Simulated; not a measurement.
# Zn_Ga-H in GaAs (F-43m), charge 0

Wanted: the geometry of Zn_Ga-H at charge 0 in GaAs (F-43m), and the states that it brings. We take a cell of 64 host atoms with 1 Zn put on a site of the host and 1 H added.

Calculated with an electronic-structure code; plane-wave PAW DFT, PBE; relaxation and single points of a defect supercell.

## (1) Starting point

The cell holds 65 atoms: 31 Ga, 32 As, 1 Zn and 1 H. Cell: a = 11.487 Å, b = 11.487 Å, c = 11.487 Å, α = 90.0°, β = 90.0°, γ = 90.0°. It derives from GaAs (space group F-43m). Nearest the centre at fractional (0.500, 0.500, 0.500): Zn57 at 0.00 Å, H65 at 0.93 Å, As46 at 2.49 Å, As8 at 2.49 Å, As53 at 2.49 Å, As31 at 2.49 Å, Ga19 at 4.06 Å, Ga27 at 4.06 Å.

Known beforehand: the electronic dielectric constant, 15.80, and the static one, 18.01, from a response run on this crystal (DFPT, PBE) at that run's own cell.

The cell's shortest repeat is 11.5 Å.

## (2) Relaxing the atoms, PBE

Random displacements of about 0.05 Å break the site symmetry at the start, so that the relaxation can reach a distorted minimum if there is one. Forces are taken at the zone centre alone.

q0.relax_smeared/input.yaml reads:

```yaml
crystal:
  lattice:
    - [11.48698958, 0.0, 0.0]
    - [0.0, 0.0, -11.48698958]
    - [0.0, 11.48698958, 0.0]
  atoms:
    - { symbol: Ga, position: [0.0, 0.0, 0.0] }
    - { symbol: Ga, position: [0.0, 0.25, 0.25] }
    - { symbol: Ga, position: [0.25, 0.0, 0.25] }
    - { symbol: Ga, position: [0.25, 0.25, 0.0] }
    - { symbol: As, position: [0.125, 0.125, 0.375] }
    - { symbol: As, position: [0.125, 0.375, 0.125] }
    - { symbol: As, position: [0.375, 0.125, 0.125] }
    - { symbol: As, position: [0.375, 0.375, 0.375] }
    - { symbol: Ga, position: [0.0, 0.0, 0.5] }
    - { symbol: Ga, position: [0.0, 0.25, 0.75] }
    - { symbol: Ga, position: [0.25, 0.0, 0.75] }
    - { symbol: Ga, position: [0.25, 0.25, 0.5] }
    - { symbol: As, position: [0.125, 0.125, 0.875] }
    - { symbol: As, position: [0.125, 0.375, 0.625] }
    - { symbol: As, position: [0.375, 0.125, 0.625] }
    - { symbol: As, position: [0.375, 0.375, 0.875] }
    - { symbol: Ga, position: [0.0, 0.5, 0.0] }
    - { symbol: Ga, position: [0.0, 0.75, 0.25] }
    - { symbol: Ga, position: [0.25, 0.5, 0.25] }
    - { symbol: Ga, position: [0.25, 0.75, 0.0] }
    - { symbol: As, position: [0.125, 0.625, 0.375] }
    - { symbol: As, position: [0.125, 0.875, 0.125] }
    - { symbol: As, position: [0.375, 0.625, 0.125] }
    - { symbol: As, position: [0.375, 0.875, 0.375] }
    - { symbol: Ga, position: [0.0, 0.5, 0.5] }
    - { symbol: Ga, position: [0.0, 0.75, 0.75] }
    - { symbol: Ga, position: [0.25, 0.5, 0.75] }
    - { symbol: Ga, position: [0.25, 0.75, 0.5] }
    - { symbol: As, position: [0.125, 0.625, 0.875] }
    - { symbol: As, position: [0.125, 0.875, 0.625] }
    - { symbol: As, position: [0.375, 0.625, 0.625] }
    - { symbol: As, position: [0.375, 0.875, 0.875] }
    - { symbol: Ga, position: [0.5, 0.0, 0.0] }
    - { symbol: Ga, position: [0.5, 0.25, 0.25] }
    - { symbol: Ga, position: [0.75, 0.0, 0.25] }
    - { symbol: Ga, position: [0.75, 0.25, 0.0] }
    - { symbol: As, position: [0.625, 0.125, 0.375] }
    - { symbol: As, position: [0.625, 0.375, 0.125] }
    - { symbol: As, position: [0.875, 0.125, 0.125] }
    - { symbol: As, position: [0.875, 0.375, 0.375] }
    - { symbol: Ga, position: [0.5, 0.0, 0.5] }
    - { symbol: Ga, position: [0.5, 0.25, 0.75] }
    - { symbol: Ga, position: [0.75, 0.0, 0.75] }
    - { symbol: Ga, position: [0.75, 0.25, 0.5] }
    - { symbol: As, position: [0.625, 0.125, 0.875] }
    - { symbol: As, position: [0.625, 0.375, 0.625] }
    - { symbol: As, position: [0.875, 0.125, 0.625] }
    - { symbol: As, position: [0.875, 0.375, 0.875] }
    - { symbol: Ga, position: [0.5, 0.5, 0.0] }
    - { symbol: Ga, position: [0.5, 0.75, 0.25] }
    - { symbol: Ga, position: [0.75, 0.5, 0.25] }
    - { symbol: Ga, position: [0.75, 0.75, 0.0] }
    - { symbol: As, position: [0.625, 0.625, 0.375] }
    - { symbol: As, position: [0.625, 0.875, 0.125] }
    - { symbol: As, position: [0.875, 0.625, 0.125] }
    - { symbol: As, position: [0.875, 0.875, 0.375] }
    - { symbol: Zn, position: [0.5, 0.5, 0.5] }
    - { symbol: Ga, position: [0.5, 0.75, 0.75] }
    - { symbol: Ga, position: [0.75, 0.5, 0.75] }
    - { symbol: Ga, position: [0.75, 0.75, 0.5] }
    - { symbol: As, position: [0.625, 0.625, 0.875] }
    - { symbol: As, position: [0.625, 0.875, 0.625] }
    - { symbol: As, position: [0.875, 0.625, 0.625] }
    - { symbol: As, position: [0.875, 0.875, 0.875] }
    - { symbol: H, position: [0.453034, 0.453034, 0.453034] }
  host:
    repeats: [2, 2, 2]
    atoms:
      - { symbol: Ga, position: [0.0, 0.0, 0.0] }
      - { symbol: Ga, position: [0.0, 0.5, 0.5] }
      # ... 6 more atoms of the perfect host
basis:
  ecutwfc: 420
  xc_grid: 2
hamiltonian:
  xc: pbe
kpoints:
  mp_grid: { grid: [1, 1, 1] }
scf:
  occupations: { method: fermi_dirac, width: 0.01 }
  max_iter: 60
output:
  forces: true
  charged_corrections:
    epsilon: 15.8
    static_epsilon: 18.01
    defect_position: [0.5, 0.5, 0.5]
relax:
  f_tol: 0.01
  max_steps: 80
  random_displacement: { amplitude: 0.05, seed: 4962 }
checkpoint:
  write: "../q0.relax_smeared.run"
  compress: false
  write_wavefunctions: true
  write_every: 100000
```

Launch:

```console
$ dft run input.yaml --threads 4 --pin off --max-ram 14131MiB --backend cpu --events-out ev --progress --plain --runs-dir out
```

Numbers of over 12 decimals in the logs are rounded to 6 here.

What it wrote:

```text
[... repeated set-up lines and file paths are left out, and long positions are rounded to six places ...]
Engine: dft, aarch64-unknown-linux-gnu
Pseudopotentials: kind: paw
Pseudopotential: Ga, paw, valence charge 13, recommended cutoff 420 eV (normal), Ga.paw
Pseudopotential: As, paw, valence charge 15, recommended cutoff 420 eV (normal), As.paw
Pseudopotential: Zn, paw, valence charge 12, recommended cutoff 420 eV (normal), Zn.paw
Pseudopotential: H, paw, valence charge 1, recommended cutoff 420 eV (normal), H.paw
Functional definition: PBE
  parameter kappa = 0.804
  parameter beta = 0.066725
  exchange = pbe_x(kappa = kappa, mu = beta*pi^2/3)
  correlation = pbe_c(beta = beta)
Crystal: 65 atoms, lattice volume = 1515.719 Å³
Basis set: ecut = 420 eV, 29423 PW (Γ), exchange–correlation on 160×160×160 points (8 copies of the dense FFT grid, shifted against one another)
Bands: 538, of which v1, the nominal top of the filled ones, is band 448 counted from 1 (447 counted from 0)
Symmetry: 1 space group operations
k-points: 1
Non-local potential: Ga, projectors of the file, l = 0: 2, l = 1: 2, l = 2: 3, l = 3: 1
Non-local potential: As, projectors of the file, l = 0: 2, l = 1: 2, l = 2: 3, l = 3: 1
Non-local potential: Zn, projectors of the file, l = 0: 2, l = 1: 2, l = 2: 3, l = 3: 1
Non-local potential: H, projectors of the file, l = 0: 2, l = 1: 1
PAW form: soft (Blöchl's): semilocal exchange-correlation on the pseudo side does not see the compensation charge
PAW one-centre angular grid: Ga, 590 points (default); XC on 64 Gauss nodes
PAW one-centre angular grid: As, 590 points (default); XC on 64 Gauss nodes
PAW one-centre angular grid: Zn, 590 points (default); XC on 64 Gauss nodes
PAW one-centre angular grid: H, 110 points (default); XC on 64 Gauss nodes
Initial density: superposition of atomic densities (neutral atoms: chi_scale 0, normalization atom), corrected by the library's trained network
Initial wavefunctions: pseudopotential atomic-orbital guess
Functional: x = pbe(κ = 0.804, μ = 0.219515), c = pbe(β = 0.066725)
SCF iter   1: F=—  HF=-276010.903290 eV  |F-HF|=—  |Δ(HF+E_count)|=         —  Δρ=4.08e-3  dr2=5.64e-1  ethr=1.77e-3  ⟨swp⟩=6.0  Hψ=1931  notcnv=0
preconditioner: auto → LDOS  [insulator: Δε(μ)=0.084 eV  Ē_g=14.278 eV  σ=0.010 eV  W_gap=0.97  n_scr=388 (ndim 8)  ℏωp=22.9 eV  f_vac=0.101  D(μ)=6.02/eV (n_scr^D=18)  ε∞_Penn≈3.6  β→1.0]
SCF iter   2: F=—  HF=-276010.877151 eV  |F-HF|=—  |Δ(HF+E_count)|=   2.61e-2  Δρ=3.51e-3  dr2=4.95e-1  ethr=6.29e-5  ⟨swp⟩=3.0  Hψ=1177  notcnv=0  defer=85
SCF iter   3: F=—  HF=-276010.753796 eV  |F-HF|=—  |Δ(HF+E_count)|=   1.23e-1  Δρ=1.25e-3  dr2=2.30e-2  ethr=5.52e-5  ⟨swp⟩=4.0  Hψ=1045  notcnv=0  defer=85
SCF iter   4: F=—  HF=-276010.747669 eV  |F-HF|=—  |Δ(HF+E_count)|=   6.13e-3  Δρ=3.54e-4  dr2=1.87e-3  ethr=2.57e-6  ⟨swp⟩=3.0  Hψ=784  notcnv=0  defer=85
SCF iter   5: F=—  HF=-276010.747116 eV  |F-HF|=—  |Δ(HF+E_count)|=   5.53e-4  Δρ=9.89e-5  dr2=1.91e-4  ethr=2.09e-7  ⟨swp⟩=3.0  Hψ=1024  notcnv=0  defer=85
SCF iter   6: F=—  HF=-276010.747115 eV  |F-HF|=—  |Δ(HF+E_count)|=   3.50e-7  Δρ=2.98e-5  dr2=2.26e-5  ethr=2.13e-8  ⟨swp⟩=3.0  Hψ=742  notcnv=0  defer=85
SCF iter   7: F=—  HF=-276010.747117 eV  |F-HF|=—  |Δ(HF+E_count)|=   1.49e-6  Δρ=1.14e-5  dr2=3.50e-6  ethr=2.52e-9  ⟨swp⟩=3.0  Hψ=897  notcnv=0  defer=85
SCF iter   8: F=-276010.747116 eV  HF=-276010.747117 eV  |F-HF|=4.46e-7  |Δ(HF+E_count)|=   6.51e-8  Δρ=3.67e-6  dr2=4.86e-7  ethr=2.79e-10  ⟨swp⟩=4.0  Hψ=1440  notcnv=0
SCF 1 converged in 8 iterations: F = -276010.747116 eV  dr2 = 4.86e-7
  greatest PAW one-centre occupation: 0.999 electrons in one spin orbital (limit 2), on the As atom at site 7 (counted from 0), in its partial waves of l = 2
relax step   1: F+E_penalty+E_count = -276010.74711646 eV  Δ(F+E_penalty+E_count) = +0.000e0 eV  max|allowed force component| = 2.553e1 eV/Å  Δτ_max = 0.0000 Å  (8 SCF iters, dr2 threshold 2.50e-6 eV, accepted)
[... the SCF cycles and remarks between the steps are left out from here to the last step ...]
relax step   2: F+E_penalty+E_count = -276017.34703694 eV  Δ(F+E_penalty+E_count) = -6.600e0 eV  max|allowed force component| = 9.321e0 eV/Å  Δτ_max = 0.1945 Å  (6 SCF iters, dr2 threshold 1.00e-4 eV, accepted)
relax step   3: F+E_penalty+E_count = -276019.31581629 eV  Δ(F+E_penalty+E_count) = -1.969e0 eV  max|allowed force component| = 3.616e0 eV/Å  Δτ_max = 0.1695 Å  (5 SCF iters, dr2 threshold 1.00e-4 eV, accepted)
relax step   4: F+E_penalty+E_count = -276020.08691975 eV  Δ(F+E_penalty+E_count) = -7.711e-1 eV  max|allowed force component| = 1.373e0 eV/Å  Δτ_max = 0.1557 Å  (5 SCF iters, dr2 threshold 1.00e-4 eV, accepted)
relax step   5: F+E_penalty+E_count = -276020.32753705 eV  Δ(F+E_penalty+E_count) = -2.406e-1 eV  max|allowed force component| = 3.604e-1 eV/Å  Δτ_max = 0.1832 Å  (5 SCF iters, dr2 threshold 1.00e-4 eV, accepted)
relax step   6: F+E_penalty+E_count = -276020.32550156 eV  Δ(F+E_penalty+E_count) = +2.035e-3 eV  max|allowed force component| = 4.220e-1 eV/Å  Δτ_max = 0.1776 Å  (6 SCF iters, dr2 threshold 8.95e-6 eV, rejected (line search))
relax step   7: F+E_penalty+E_count = -276020.37116328 eV  Δ(F+E_penalty+E_count) = -4.363e-2 eV  max|allowed force component| = 1.012e-1 eV/Å  Δτ_max = 0.0863 Å  (9 SCF iters, accepted)
relax step   8: F+E_penalty+E_count = -276020.38015815 eV  Δ(F+E_penalty+E_count) = -8.995e-3 eV  max|allowed force component| = 4.233e-2 eV/Å  Δτ_max = 0.1000 Å  (6 SCF iters, dr2 threshold 7.05e-7 eV, accepted)
relax step   9: F+E_penalty+E_count = -276020.38294089 eV  Δ(F+E_penalty+E_count) = -2.783e-3 eV  max|allowed force component| = 6.999e-3 eV/Å  Δτ_max = 0.0868 Å  (7 SCF iters, dr2 threshold 1.41e-7 eV, accepted)
relax step  10: F+E_penalty+E_count = -276020.38294096 eV  Δ(F+E_penalty+E_count) = -6.892e-8 eV  max|allowed force component| = 7.002e-3 eV/Å  Δτ_max = 0.0000 Å  (3 SCF iters, accepted)
relax step  11: F+E_penalty+E_count = -276020.38312543 eV  Δ(F+E_penalty+E_count) = -1.845e-4 eV  max|allowed force component| = 1.350e-2 eV/Å  Δτ_max = 0.0454 Å  (7 SCF iters, accepted)
relax step  12: F+E_penalty+E_count = -276020.38321794 eV  Δ(F+E_penalty+E_count) = -9.251e-5 eV  max|allowed force component| = 6.765e-4 eV/Å  Δτ_max = 0.0056 Å  (5 SCF iters, dr2 threshold 1.82e-7 eV, accepted)
iter 1 solved again at ethr=4.10e-12 eV; its pass at ethr=3.10e-3 eV (dr2=3.67e-8 eV) is discarded
SCF iter   1: F=—  HF=-276020.382932 eV  |F-HF|=—  |Δ(HF+E_count)|=         —  Δρ=1.25e-6  dr2=3.68e-8  ethr=4.10e-12  ⟨swp⟩=2.0  Hψ=1524  notcnv=0  defer=85
SCF iter   2: F=—  HF=-276020.383218 eV  |F-HF|=—  |Δ(HF+E_count)|=   2.86e-4  Δρ=7.30e-7  dr2=8.34e-9  ethr=4.10e-12  ⟨swp⟩=4.0  Hψ=1822  notcnv=0
SCF iter   3: F=-276020.383218 eV  HF=-276020.383218 eV  |F-HF|=3.14e-9  |Δ(HF+E_count)|=   3.84e-9  Δρ=4.44e-7  dr2=3.49e-9  ethr=1.00e-12  ⟨swp⟩=1.0  Hψ=1444  notcnv=0
SCF 13 converged in 3 iterations: F = -276020.383218 eV  dr2 = 3.49e-9
relax step  13: F+E_penalty+E_count = -276020.38321797 eV  Δ(F+E_penalty+E_count) = -2.730e-8 eV  max|allowed force component| = 6.804e-4 eV/Å  Δτ_max = 0.0000 Å  (3 SCF iters, accepted)
NSCF: frozen V_eff on 1 k-points
the band table was solved once a step of the walk had ended and its energy, with any forces and stress, was formed, with the checks that follow a solve (1611 applications of the Hamiltonian). They found nothing against the state; [...]
SCF converged after 3 iterations
Free energy (F): -276020.383218 eV
Harris-Foulkes:  -276020.383218 eV  (|F-HF|=3.14e-9)
Internal energy: -276020.383123 eV  (E = F + TS)
E sigma→0 (E₀):  -276020.383170 eV
Entropy (-TS):   -0.000095 eV (-0.001 meV/atom)
Fermi energy:    7.699552 eV
--- Per-component energies (eV) ---
  E_band       = -10354.658749
  E_kinetic    = 7030.505981
  E_local      = -127648.664996  (includes V_loc(G=0)·N_el)
  E_nonlocal   = -7657.246054
  E_hartree    = 64042.024123
  E_xc         = -4805.320718
  E_vxc        = -4376.350050  (∫ρ·V_xc dr)
  E_paw        = -122247.679486  (= ΣΔE_a)
  E_vpaw       = -5786.946668  (= ΣTr[D̂ρ^β])
  E_aug_tail   = -0.004984  (compensation charges beyond the density's cutoff)
  E_ewald      = -84733.996988
  E_smearing   = -0.000095  (= −TS)
  E_closure    = 0.000000  (closes the sum)
  Σ components = -276020.383218   (vs F -276020.383218, Δ=0.00e0)
--- Forces (eV/Å), atoms counted from 1 ---
  atom   1  Ga    -0.00014490     0.00007411    -0.00017240
  atom   2  Ga    -0.00029728    -0.00028406     0.00029580
  [... 5 atoms left out ...]
  atom   8  As     0.00030432     0.00005028    -0.00009158
  [... 10 atoms left out ...]
  atom  19  Ga     0.00035430    -0.00017325     0.00032000
  [... 7 atoms left out ...]
  atom  27  Ga    -0.00026355    -0.00003247     0.00016018
  [... 3 atoms left out ...]
  atom  31  As    -0.00013210     0.00005691    -0.00003672
  [... 10 atoms left out ...]
  atom  42  Ga     0.00007890     0.00003833    -0.00004106
  [... 1 atom left out ...]
  atom  44  Ga    -0.00015137    -0.00016623    -0.00014679
  [... 1 atom left out ...]
  atom  46  As    -0.00006550     0.00015545     0.00020172
  [... 6 atoms left out ...]
  atom  53  As    -0.00013212    -0.00012608    -0.00007008
  [... 3 atoms left out ...]
  atom  57  Zn    -0.00021150    -0.00002538     0.00017348
  [... 7 atoms left out ...]
  atom  65  H     -0.00003236     0.00048294    -0.00068050
  max |Σ_I F_I| component: 5.81e-6 eV/Å
--- Band table (eV) ---
  k-point 0: bands = ["-27.9158", "-27.8614", "-27.8614", "-27.7911", [... 530 left out ...] "13.2230", "13.2230", "13.2346", "13.2497"]
--- Relaxed structure (13 steps of the walk, 12 accepted, 0 SCFs on fresh bases) ---
  F+E_penalty+E_count = -276020.38321797 eV   max|allowed force component| = 6.804e-4 eV/Å
  atoms:
    - { symbol: Ga, position: [0.000404, 0.000111, -0.000208] }
    - { symbol: Ga, position: [-0.000641, 0.250275, 0.249953] }
    [... 5 atoms left out ...]
    - { symbol: As, position: [0.355347, 0.355040, 0.354730] }
    [... 10 atoms left out ...]
    - { symbol: Ga, position: [0.243880, 0.503889, 0.243283] }
    [... 7 atoms left out ...]
    - { symbol: Ga, position: [0.251556, 0.501646, 0.751082] }
    [... 3 atoms left out ...]
    - { symbol: As, position: [0.373568, 0.628173, 0.627849] }
    [... 10 atoms left out ...]
    - { symbol: Ga, position: [0.501936, 0.251248, 0.751078] }
    [... 1 atom left out ...]
    - { symbol: Ga, position: [0.751706, 0.251249, 0.501330] }
    [... 1 atom left out ...]
    - { symbol: As, position: [0.628464, 0.373268, 0.627846] }
    [... 6 atoms left out ...]
    - { symbol: As, position: [0.628468, 0.628175, 0.372940] }
    [... 3 atoms left out ...]
    - { symbol: Zn, position: [0.528984, 0.528692, 0.528358] }
    [... 7 atoms left out ...]
    - { symbol: H, position: [0.432151, 0.431705, 0.431447] }
```

Run time: 4 min. Hardware: 4 threads of Arm Neoverse V1, shared host; peak memory 2.6 GiB.

The steps of the relaxation:

```csv
step,energy less that of the first step (eV),largest force component (eV/Å)
1,0.0000,25.5307
2,-6.5999,9.3207
3,-8.5687,3.6159
4,-9.3398,1.3733
5,-9.5804,0.3604
6,-9.5784,0.4220
7,-9.6240,0.1012
8,-9.6330,0.0423
9,-9.6358,0.0070
10,-9.6358,0.0070
11,-9.6360,0.0135
12,-9.6361,0.0007
13,-9.6361,0.0007
```

Relaxation step 6 was tried and not accepted.

The atoms that moved most (Å, from the sites as typed, ahead of the random displacement, the mean shift of all atoms taken out):

```
atom      dx      dy      dz  length
Zn57   0.329   0.329  -0.329   0.570
 H65  -0.244  -0.245   0.246   0.424
 As8  -0.230  -0.230   0.230   0.398
Ga34   0.044  -0.074   0.074   0.114
Ga12  -0.074   0.044   0.074   0.114
Ga19  -0.074  -0.074  -0.044   0.114
As53   0.036  -0.021  -0.036   0.055
As31  -0.020   0.036  -0.036   0.055
```

The largest force component ends at 0.0007 eV/Å, within the tolerance of 0.01 eV/Å. The energy fell by 9.64 eV, counted from the randomly displaced start.

The atoms nearest to the centre after the run:

```csv
atom,distance (Å)
Zn57,0.571
H65,1.358
As31,2.536
As46,2.540
As53,2.545
As8,2.884
Ga27,4.058
Ga42,4.060
Ga28,4.060
Ga44,4.065
Ga50,4.065
Ga51,4.068
Ga58,4.085
Ga59,4.087
Ga60,4.090
```

Neighbours of the added atoms: H65: As8 1.53, Zn57 1.93, Ga34 3.17 Å.

(Continued in part 2 of 2.)

[Logs are printed without paths, hosts, clocks, repeated set-up lines and the standing remarks that a program may print on its own settings, such as how far it seeks lower states.]

[Hosts, paths, dates, database ids (printed as entryN), source tags and the programs' standing remarks are cut or masked in the printed files.]

[A defect's name tells the site on which it was built; relaxed atoms can leave that site.]

[For some hosts the program warned that the k-mesh of the response run may be too coarse for force constants and the static dielectric constant; such warnings are not shown here.]
